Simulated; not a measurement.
# The F-mu-F state in CaF2: the muon's place

Aim: how far the two fluorines close in on a positive muon (a proton in these runs) in CaF2, at several levels, against the distance measured by muon spin relaxation.

Calculated with an electronic-structure code; DFT, PBE, plane-wave PAW, PAW set soft_1, no spin, scalar-relativistic.

## Step 1: The starting structure

The cell holds 25 atoms: 1 H, 16 F and 8 Ca. Cell: a = 7.724 Å, b = 7.724 Å, c = 7.724 Å, α = 60.0°, β = 60.0°, γ = 60.0°. It derives from CaF2 (Fluorite). Nearest the centre at fractional (0.250, 0.500, 0.500): H1 at 0.00 Å, F2 at 1.27 Å, F3 at 1.27 Å, Ca7 at 1.93 Å, Ca11 at 1.93 Å, F13 at 3.05 Å, F12 at 3.05 Å, F20 at 3.05 Å. The cell carries charge +1.

## Step 2: Relaxation

The proton starts midway between two fluorines, which are moved a little towards it; the cell carries one positive charge.

The input, input.yaml:

```yaml
crystal:
  lattice:
    - [0.0, 5.462, 5.462]
    - [5.462, 0.0, 5.462]
    - [5.462, 5.462, 0.0]
  atoms:
    - { symbol: H, position: [0.25, 0.5, 0.5] }
    - { symbol: F, position: [0.36584584, 0.38415416, 0.38415416] }
    - { symbol: F, position: [0.13415416, 0.61584584, 0.61584584] }
    - { symbol: Ca, position: [0.0, 0.0, 0.0] }
    - { symbol: Ca, position: [0.0, 0.0, 0.5] }
    - { symbol: Ca, position: [0.0, 0.5, 0.0] }
    - { symbol: Ca, position: [0.0, 0.5, 0.5] }
    - { symbol: Ca, position: [0.5, 0.0, 0.0] }
    - { symbol: Ca, position: [0.5, 0.0, 0.5] }
    - { symbol: Ca, position: [0.5, 0.5, 0.0] }
    - { symbol: Ca, position: [0.5, 0.5, 0.5] }
    - { symbol: F, position: [0.375, 0.375, 0.875] }
    - { symbol: F, position: [0.375, 0.875, 0.375] }
    - { symbol: F, position: [0.375, 0.875, 0.875] }
    - { symbol: F, position: [0.875, 0.375, 0.375] }
    - { symbol: F, position: [0.875, 0.375, 0.875] }
    - { symbol: F, position: [0.875, 0.875, 0.375] }
    - { symbol: F, position: [0.875, 0.875, 0.875] }
    - { symbol: F, position: [0.125, 0.125, 0.125] }
    - { symbol: F, position: [0.125, 0.125, 0.625] }
    - { symbol: F, position: [0.125, 0.625, 0.125] }
    - { symbol: F, position: [0.625, 0.125, 0.125] }
    - { symbol: F, position: [0.625, 0.125, 0.625] }
    - { symbol: F, position: [0.625, 0.625, 0.125] }
    - { symbol: F, position: [0.625, 0.625, 0.625] }
total_charge: 1
kpoints:
  mp_grid: { grid: [2, 2, 2] }
scf:
  lower_state_search: "off"
  occupations: { method: fermi_dirac, width: 0.01 }
hamiltonian:
  xc: pbe
  pseudopotentials: { kind: paw, paw: { folder: soft_1 } }
output:
  forces: true
relax:
  f_tol: 0.03
  max_steps: 40
```

Started as:

```sh
$ dft run input.yaml --threads 8 --pin off --max-ram 16384MiB --backend cpu --events-out ev --progress --plain --runs-dir out
```

Numbers of over 12 decimals in the logs are rounded to 6 here.

Log:

```text
Engine: dft, x86_64-unknown-linux-gnu
Pseudopotentials: kind: paw
Pseudopotential: H, paw, valence charge 1, recommended cutoff 420 eV (normal), soft_1/H.paw
Pseudopotential: F, paw, valence charge 7, recommended cutoff 420 eV (normal), soft_1/F.paw
Pseudopotential: Ca, paw, valence charge 10, recommended cutoff 420 eV (normal), soft_1/Ca.paw
Functional definition: PBE
  parameter kappa = 0.804
  parameter beta = 0.066725
  exchange = pbe_x(kappa = kappa, mu = beta*pi^2/3)
  correlation = pbe_c(beta = beta)
Crystal: 25 atoms, lattice volume = 325.901 Å³
Basis set: ecut = 420 eV, 6375 PW (Γ), exchange–correlation on 108×108×108 points (8 copies of the dense FFT grid, shifted against one another)
Bands: 121, of which v1, the nominal top of the filled ones, is band 96 counted from 1 (95 counted from 0)
Symmetry: 8 space group operations
Space group: Immm (ITA 71), of the structure as read, at distance tolerance 6.9e-5 Å
k-points: 5 of 8
Non-local potential: H, projectors of the file, l = 0: 2, l = 1: 1
Non-local potential: F, projectors of the file, l = 0: 2, l = 1: 2, l = 2: 1
Non-local potential: Ca, projectors of the file, l = 0: 3, l = 1: 2, l = 2: 2
PAW form: soft (Blöchl's): semilocal exchange-correlation on the pseudo side does not see the compensation charge
PAW one-centre angular grid: H, 110 points (default); XC on 64 Gauss nodes
PAW one-centre angular grid: F, 110 points (default); XC on 64 Gauss nodes
PAW one-centre angular grid: Ca, 110 points (default); XC on 64 Gauss nodes
Initial density: superposition of atomic densities (chi_scale 0.1, normalization cell, long waves kept (reshape's long-wave potential 0.01 eV rms))
Initial wavefunctions: pseudopotential atomic-orbital guess
Functional: x = pbe(κ = 0.804, μ = 0.219515), c = pbe(β = 0.066725)
SCF iter   1: F=—  HF=-27562.986842 eV  |F-HF|=—  |Δ(HF+E_count)|=         —  Δρ=1.49e-1  dr2=7.55e1  ethr=3.10e-3  ⟨swp⟩=10.4  Hψ=3306  notcnv=0
preconditioner: auto → Resta (q_TF=auto, 2.498 Å⁻¹)  ε∞=4.0  [insulator: Δε(μ)=4.221 eV  Ē_g=15.702 eV  σ=0.010 eV  W_gap=1.00  n_scr=64 (ndim 8)  ℏωp=27.3 eV  f_vac=0.000  D(μ)=0.00/eV (n_scr^D=0)  ε∞_Penn≈4.0]
SCF iter   2: F=—  HF=-27541.905339 eV  |F-HF|=—  |Δ(HF+E_count)|=    2.11e1  Δρ=6.01e-2  dr2=1.02e1  ethr=3.10e-3  ⟨swp⟩=5.6  Hψ=1569  notcnv=0  defer=87
SCF iter   3: F=—  HF=-27539.280983 eV  |F-HF|=—  |Δ(HF+E_count)|=    2.62e0  Δρ=2.22e-2  dr2=2.84e0  ethr=3.10e-3  ⟨swp⟩=3.2  Hψ=1387  notcnv=0  defer=86
SCF iter   4: F=—  HF=-27538.562172 eV  |F-HF|=—  |Δ(HF+E_count)|=   7.19e-1  Δρ=8.85e-3  dr2=5.03e-1  ethr=1.48e-3  ⟨swp⟩=4.4  Hψ=1275  notcnv=0  defer=84
SCF iter   5: F=—  HF=-27538.513569 eV  |F-HF|=—  |Δ(HF+E_count)|=   4.86e-2  Δρ=4.38e-3  dr2=4.68e-2  ethr=2.62e-4  ⟨swp⟩=5.2  Hψ=1126  notcnv=0  defer=84
[...]
SCF 1 converged in 9 iterations: F = -27538.529807 eV  dr2 = 2.09e-6
[...]
relax step   1: F+E_penalty+E_count = -27538.52980694 eV  Δ(F+E_penalty+E_count) = +0.000e0 eV  max|allowed force component| = 2.836e0 eV/Å  Δτ_max = 0.0000 Å  (9 SCF iters, dr2 threshold 2.25e-5 eV, accepted)
[...]
relax step   2: F+E_penalty+E_count = -27539.88440897 eV  Δ(F+E_penalty+E_count) = -1.355e0 eV  max|allowed force component| = 1.187e0 eV/Å  Δτ_max = 0.1994 Å  (7 SCF iters, dr2 threshold 1.00e-4 eV, accepted)
[...]
relax step   5: F+E_penalty+E_count = -27540.00830636 eV  Δ(F+E_penalty+E_count) = -1.403e-3 eV  max|allowed force component| = 6.625e-3 eV/Å  Δτ_max = 0.0078 Å  (6 SCF iters, accepted)
SCF converged after 6 iterations
Free energy (F): -27540.008306 eV
Harris-Foulkes:  -27540.008306 eV  (|F-HF|=2.11e-9)
Internal energy: -27540.008306 eV  (E = F + TS)
E sigma→0 (E₀):  -27540.008306 eV
Fermi energy:    7.041545 eV
[...]
--- Forces (eV/Å), atoms counted from 1 ---
  atom   1  H      0.00000000    -0.00000000    -0.00000000
  atom   2  F      0.00662476    -0.00000000    -0.00000000
  atom   3  F     -0.00662476     0.00000000     0.00000000
  atom   4  Ca     0.00000000     0.00470644     0.00470644
  atom   5  Ca    -0.00165693     0.00099918    -0.00099918
  atom   6  Ca    -0.00165693    -0.00099918     0.00099918
  atom   7  Ca     0.00000000     0.00266338     0.00266338
  atom   8  Ca     0.00000000    -0.00470644    -0.00470644
[...]
atom  22  F     -0.00375416    -0.00000000    -0.00000000
  atom  23  F      0.00166017    -0.00299301    -0.00156404
  atom  24  F      0.00166017    -0.00156404    -0.00299301
  atom  25  F     -0.00330502    -0.00000000    -0.00000000
  max |Σ_I F_I| component: 1.73e-18 eV/Å
--- Relaxed structure (5 steps of the walk, 5 accepted, 0 SCFs on fresh bases) ---
  F+E_penalty+E_count = -27540.00830636 eV   max|allowed force component| = 6.625e-3 eV/Å
  atoms:
    - { symbol: H, position: [0.25, 0.5, 0.5] }
    - { symbol: F, position: [0.353764, 0.396236, 0.396236] }
    - { symbol: F, position: [0.146236, 0.603764, 0.603764] }
    - { symbol: Ca, position: [-0.00120776, 1.0842021724855044e-19, -1.0842021724855044e-19] }
    - { symbol: Ca, position: [0.00270054, 0.000809633, 0.493789] }
    - { symbol: Ca, position: [0.00270054, 0.493789, 0.000809633] }
    - { symbol: Ca, position: [-0.031942, 0.5, 0.5] }
    - { symbol: Ca, position: [0.501208, 0.0, 0.0] }
    - { symbol: Ca, position: [0.497299, -0.000809633, 0.506211] }
    - { symbol: Ca, position: [0.497299, 0.506211, -0.000809633] }
    - { symbol: Ca, position: [0.531942, 0.5, 0.500000] }
    - { symbol: F, position: [0.376228, 0.380697, 0.868492] }
    - { symbol: F, position: [0.376228, 0.868492, 0.380697] }
    - { symbol: F, position: [0.373489, 0.876511, 0.876511] }
    - { symbol: F, position: [0.881017, 0.368983, 0.368983] }
    - { symbol: F, position: [0.874583, 0.380697, 0.868492] }
    - { symbol: F, position: [0.874583, 0.868492, 0.380697] }
[...]
- { symbol: F, position: [0.615951, 0.134049, 0.134049] }
    - { symbol: F, position: [0.625417, 0.131508, 0.619303] }
    - { symbol: F, position: [0.625417, 0.619303, 0.131508] }
    - { symbol: F, position: [0.618983, 0.631017, 0.631017] }
```

It took 3 s on 8 threads of AMD EPYC 9B45 (Zen 5), shared host; peak memory 1.2 GiB.

The steps of the relaxation:

```
step  energy less that of the first step (eV)  largest force component (eV/Å)
   1                                   0.0000                          2.8357
   2                                  -1.3546                          1.1871
   3                                  -1.4726                          0.1857
   4                                  -1.4771                          0.0442
   5                                  -1.4785                          0.0066
```

The run keeps the 8 symmetry operations that it works with, so distortions that break them were not tested.

The atoms that moved most (Å):

```
atom      dx      dy      dz  length
 Ca7   0.000  -0.174  -0.174   0.247
Ca11   0.000   0.174   0.174   0.247
  F2   0.132   0.000   0.000   0.132
  F3  -0.132   0.000   0.000   0.132
 F22   0.099   0.000   0.000   0.099
 F18  -0.099   0.000   0.000   0.099
 F15  -0.066   0.000   0.000   0.066
 F25   0.066   0.000   0.000   0.066
```

Final coordinates:

```xyz
25
Lattice="0.0000 5.4620 5.4620 5.4620 0.0000 5.4620 5.4620 5.4620 0.0000" Properties=species:S:1:pos:R:3 pbc="T T T"
H     5.4620    4.0965    4.0965
F     4.3285    4.0965    4.0965
F     6.5955    4.0965    4.0965
Ca    0.0000   -0.0066   -0.0066
Ca    2.7015    2.7118    0.0192
Ca    2.7015    0.0192    2.7118
Ca    5.4620    2.5565    2.5565
Ca    0.0000    2.7376    2.7376
Ca    2.7605    5.4812    2.7118
Ca    2.7605    2.7118    5.4812
Ca    5.4620    5.6365    5.6365
F     6.8231    6.7987    4.1343
F     6.8231    4.1343    6.7987
F     9.5750    6.8275    6.8275
F     4.0308    6.8275    6.8275
F     6.8231    9.5207    6.8563
F     6.8231    6.8563    9.5207
F     9.4596    9.5585    9.5585
F     1.3490    1.3655    1.3655
F     4.1009    4.0587    1.3943
F     4.1009    1.3943    4.0587
F     1.4644    4.0965    4.0965
F     4.1009    6.7987    4.1343
F     4.1009    4.1343    6.7987
F     6.8932    6.8275    6.8275
```

The relaxation ends 59 meV an atom lower, with a largest force component of 0.0066 eV/Å.

## Step 3: All levels

The functional, the cell, the mesh, the cutoff and the datasets are varied to see which of them moves the bond.

Times on 8 threads of AMD EPYC 9B45 (Zen 5), shared host.

```
                         run   mesh   time  μ–F (Å)  F–F (Å)  angle (°)
                         PBE  2×2×2    3 s    1.134    2.267        180
                         LDA  2×2×2  2.8 s    1.132    2.264        180
                      PBEsol  2×2×2    3 s    1.133    2.266        180
                      r2SCAN  2×2×2  8.7 s    1.127    2.254        180
                        RPBE  2×2×2    3 s    1.133    2.266        180
       PBE, cell of 13 atoms  2×2×2  1.3 s    1.143    2.286        180
             PBE, finer mesh  3×3×3  4.7 s    1.134    2.267        180
          PBE, cutoff 750 eV  2×2×2    6 s    1.133    2.266        180
          PBE, cutoff 350 eV  2×2×2  2.4 s    1.134    2.268        180
            PBE on JTH files  2×2×2   20 s    1.135    2.270        180
HSE06 from the PBE positions  1×1×1  7.9 s    1.118    2.235        180
```

## Step 4: Against experiment

```
              quantity     measured  calculated  run      agreement
muon-fluorine distance  1.172 Å [1]     1.134 Å  PBE  off by -0.038
```

[1] muSR; “DFT+mu: Density Functional Theory for Muon Site Determination” (2023; arxiv:2307.10076).

## Step 5: Summary of results

```
μ–F distance, PBE : 1.134 Å
F–F distance, PBE : 2.267 Å
```

What this shows: The two fluorines close to 2.27 Å round the muon, 1.134 Å from it, under PBE. The muon-fluorine distance is 1.134 Å against a measured 1.172 Å (off by -0.038). Over all sound runs the μ–F distance spans 1.118 to 1.143 Å; the hybrid run, on one k-point, gives the shortest. The muon's zero-point motion, left out here, is large for so light a particle and is the likely cause of what remains; the bond is of the kind found in the F–H–F⁻ ion. One centre in a small periodic supercell; charged cells sit in a uniform background, with no compensating defect.

Not shown: 1 run that did not converge.

[Logs are printed without paths, hosts, clocks, repeated set-up lines and the standing remarks that a program may print on its own settings, such as how far it seeks lower states.]

[Hosts, paths, dates, database ids (printed as entryN), source tags and the programs' standing remarks are cut or masked in the printed files.]
